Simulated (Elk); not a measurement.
# Optical spectrum of CdS (Greenockite), level by level, part 2 of 2

How far do the settings move the optical read-outs of CdS (Greenockite)? The cell comes from an older database entry, whose edges can differ from later determinations, mostly by under a per cent.

Elk 11.2.3 (patched build); DFT, LDA, all-electron APW+lo, Dirac cores, scalar-relativistic bands, independent-particle optical response without local fields.

So far. Step 7 (Functional PBE): ε∞ goes from 7.35 to 6.37, at about the same cost with the bands' step included (this step alone took 2.3 s, against 2.2 s). Step 8 (Ground state with TB-mBJ): With TB-mBJ the gap on the mesh is 2.80 eV, against 0.91 eV in the first ground state.

The database entry behind the starting cell differs from later determinations by our own check (about 0.35 % long), so it need not match the best structure at ambient conditions.

### 9. Functional TB-mBJ

The TB-mBJ potential is a meta-GGA potential fitted to gaps; it has no energy functional, so it serves for bands and spectra only.

This step: DFT, mBJ, all-electron APW+lo, Dirac cores, scalar-relativistic bands, independent-particle optical response without local fields (Elk 11.2.3 (patched build)).

Input file elk.in:

```
tasks
  121

optcomp
  1 1
  3 3

xctype
  100 208 12

metagga
  .true.

nempty
  9

lorbcnd
  .true.

rgkmax
  7.0

swidth
  0.0055124

wplot
  400 100 0
  0.0 0.58799

sppath
  './'

avec
  7.842363417191 0.000000000000 0.000000000000
  -3.921181708595 6.791685944997 0.000000000000
  0.000000000000 0.000000000000 12.731084901604

atoms
  2
  'Cd.in'
  2
  0.666666666667 0.333333333333 0.500000000000   0.000 0.000 0.000
  0.333333333333 0.666666666667 0.000000000000   0.000 0.000 0.000
  'S.in'
  2
  0.666666666667 0.333333333333 0.875000000000   0.000 0.000 0.000
  0.333333333333 0.666666666667 0.375000000000   0.000 0.000 0.000

ngridk
  9 9 4
```

On the command line:

```sh
OMP_NUM_THREADS=4 elk
```

The program printed:

```text
┌─────────────────────────────────┐
│ Elk code version 11.2.3 started │
└─────────────────────────────────┘

Info(readinput): parameters set by metagga option
 lmaxi : 2
 gmaxvr :    16.00000000
 nrmtscf :    3.000000000
 msmgmt : 4
 epspot :    1000000.000
 epsengy :   0.1000000000E-05
 rminall :   0.1000000000E-04

┌────────────────────┐
│ Current task : 121 │
└────────────────────┘
Info(checkmt): changed muffin-tin radius of species 1 (Cd) from   2.6000 to   2.5589
Info(checkmt): changed muffin-tin radius of species 2 (S) from   2.2000 to   2.1652

Info(findsymcrys): atomic basis shift (lattice) :
  0.3333333333      0.6666666667      0.5000000000
See GEOMETRY.OUT for new atomic positions

Info(dielectric):
 dielectric tensor written to EPSILON_ij.OUT
 optical conductivity written to SIGMA_ij.OUT
 for components
  i = 1, j = 1
  i = 3, j = 3

┌──────────────────┐
│ Elk code stopped │
└──────────────────┘
```

The job ended after 2.5 s (4 threads of Arm Neoverse V1, shared host; peak memory 0.09 GiB).

Numbers from this step:

```
electronic dielectric constant ε∞, mean over x, y and z (by symmetry where fewer were run) : 4.272
```

TB-mBJ gaps from this build of Elk lie 0.1 to 0.25 eV off published all-electron values in test cases. The sum runs over mesh points 0.23 Å⁻¹ apart with no interpolation, so peaks are partly noise of the mesh and static values carry its error.

The Im ε, E ∥ x has structure finer than the step of the table below, so its rows give means over 0.5 eV, whole bins alone (the curve runs from 0 to 16.0 eV). Peaks (eV: height): base run 0.92: 2.77, 3.92: 6.47, 4.60: 6.95, 6.44: 8.62; functional TB-mBJ 6.56: 5.51, 7.52: 7.12, 8.48: 6.74.

The runs together, line E ∥ x. Im ε, E ∥ x against photon energy; means over each step:

```csv
photon energy (eV),base run,functional TB-mBJ
0.5,0.469,0.0120
1.0,1.73,0.0256
1.5,1.14,0.0435
2.0,1.59,0.0736
2.5,2.32,0.193
3.0,2.63,0.437
3.5,3.89,0.868
4.0,5.70,1.36
4.5,6.25,1.65
5.0,6.36,2.92
5.5,5.68,4.21
6.0,7.01,5.18
6.5,7.96,5.19
7.0,6.32,5.34
7.5,6.79,6.66
8.0,5.09,5.81
8.5,3.24,6.42
9.0,2.62,4.83
9.5,2.22,3.17
10.0,1.80,2.71
10.5,1.61,2.21
11.0,1.56,1.69
11.5,1.35,1.42
12.0,0.965,1.44
12.5,0.987,1.41
13.0,0.879,1.06
13.5,0.809,0.883
14.0,0.980,1.06
14.5,0.857,0.769
15.0,0.723,0.886
15.5,0.608,0.760
```

ε∞ goes from 7.35 to 4.27, at 2.9 times the base run's time with the bands' step included (this step alone took 2.5 s, against 2.2 s).

### 10. RPA with local fields, TB-mBJ

Local fields let the induced charge screen the field inside the cell, which as a rule lowers ε, most along directions where the density is uneven.

This step: DFT, mBJ, all-electron APW+lo, Dirac cores, scalar-relativistic bands, RPA, optical limit (Elk 11.2.3 (patched build)).

elk.in, as its differences from that of step 9:

```diff
@@ -1,3 +1,9 @@
 tasks
-  121
+  320
+
+fxctype
+  1
+
+gmaxrf
+  2.0
```

On the command line:

```sh
OMP_NUM_THREADS=4 elk
```

The program printed:

```text
┌─────────────────────────────────┐
│ Elk code version 11.2.3 started │
└─────────────────────────────────┘

Info(readinput): parameters set by metagga option
 lmaxi : 2
 gmaxvr :    16.00000000
 nrmtscf :    3.000000000
 msmgmt : 4
 epspot :    1000000.000
 epsengy :   0.1000000000E-05
 rminall :   0.1000000000E-04

┌────────────────────┐
│ Current task : 320 │
└────────────────────┘
Info(checkmt): changed muffin-tin radius of species 1 (Cd) from   2.6000 to   2.5589
Info(checkmt): changed muffin-tin radius of species 2 (S) from   2.2000 to   2.1652

Info(findsymcrys): atomic basis shift (lattice) :
  0.3333333333      0.6666666667      0.5000000000
See GEOMETRY.OUT for new atomic positions
```

Run time: 11 min. Hardware: 4 threads; peak memory 0.29 GiB.

The run was cut off at its time limit.

### 11. Bootstrap kernel, TB-mBJ

The bootstrap kernel takes its long-range strength from the dielectric function itself, with no typed parameter.

This step: DFT, mBJ, all-electron APW+lo, Dirac cores, scalar-relativistic bands, linear-response TDDFT with the bootstrap kernel, optical limit (Elk 11.2.3 (patched build)).

elk.in, as its differences from that of step 10:

```diff
@@ -4,3 +4,3 @@
 fxctype
-  1
+  210
```

On the command line:

```sh
OMP_NUM_THREADS=4 elk
```

The program printed:

```text
┌─────────────────────────────────┐
│ Elk code version 11.2.3 started │
└─────────────────────────────────┘

Info(readinput): parameters set by metagga option
 lmaxi : 2
 gmaxvr :    16.00000000
 nrmtscf :    3.000000000
 msmgmt : 4
 epspot :    1000000.000
 epsengy :   0.1000000000E-05
 rminall :   0.1000000000E-04

Info(elk): several copies of Elk may be running in this path
(this could be intentional, or result from a previous crash,
 or arise from an incorrect MPI compilation)

┌────────────────────┐
│ Current task : 320 │
└────────────────────┘
Info(checkmt): changed muffin-tin radius of species 1 (Cd) from   2.6000 to   2.5589
Info(checkmt): changed muffin-tin radius of species 2 (S) from   2.2000 to   2.1652

Info(findsymcrys): atomic basis shift (lattice) :
  0.3333333333      0.6666666667      0.5000000000
See GEOMETRY.OUT for new atomic positions
```

Elapsed: 11 min, on 4 threads; peak memory 0.29 GiB.

The run was cut off at its time limit.

### 12. Runs side by side

Missteps, static runs and runs along another axis are left out of this table.

Times include the step that made the bands; memory is that of the last step alone.

Times are for 4 threads of Arm Neoverse V1, shared host. The series side by side:

```csv
no.,run,"electronic dielectric constant ε∞, mean over x, y and z (by symmetry where fewer were run)",time,memory (GiB)
1,independent particles,7.353,55 s,0.04
2,RPA with local fields,6.733,11 min,0.3
3,bootstrap kernel,7.447,11 min,0.3
4,functional PBE,6.370,58 s,0.05
5,functional TB-mBJ,4.272,2.7 min,0.09
```

### 13. Results

| Property | Result |
| --- | --- |
| electronic dielectric constant ε∞, mean over x, y and z (by symmetry where fewer were run) (independent particles) | 7.35 |

In words: ε∞ moves most in “functional TB-mBJ” (-42 %), “functional PBE” (-13 %) and “RPA with local fields” (-8 %). On the mesh the gap is 0.91 eV and the least direct gap 0.91 eV. With PBE the gap on the mesh is 1.19 eV, against 0.91 eV in the first ground state. With TB-mBJ the gap on the mesh is 2.80 eV, against 0.91 eV in the first ground state. Across the runs of step 12 the electronic dielectric constant ε∞, mean over x, y and z (by symmetry where fewer were run) runs from 4.27 (functional TB-mBJ) to 7.45 (bootstrap kernel), while the wall time spans a factor of 12. In the base spectrum excitons and phonon-assisted transitions are missing, and so are local fields; LDA gaps are as a rule too small, which pulls the onset down and ε∞ up. Long-range and bootstrap kernels model the attraction of electron and hole only roughly. In the base run the sum runs over mesh points 0.23 Å⁻¹ apart with no interpolation, so peaks are partly noise of the mesh; over so small a direct gap single mesh points weigh heavily, so ε∞, n and their changes from run to run can be far off. Besides steps told in other documents, this task had 2 steps that ran out of time; those not told in a step above aren't shown.

[Machine, clock and banner lines and Python warnings are left out of the logs.]

[Logs are printed without paths, hosts, clocks, repeated set-up lines and the standing remarks that a program may print on its own settings, such as how far it seeks lower states.]

[Hosts, paths, dates, database ids (printed as entryN), source tags and the programs' standing remarks are cut or masked in the printed files.]
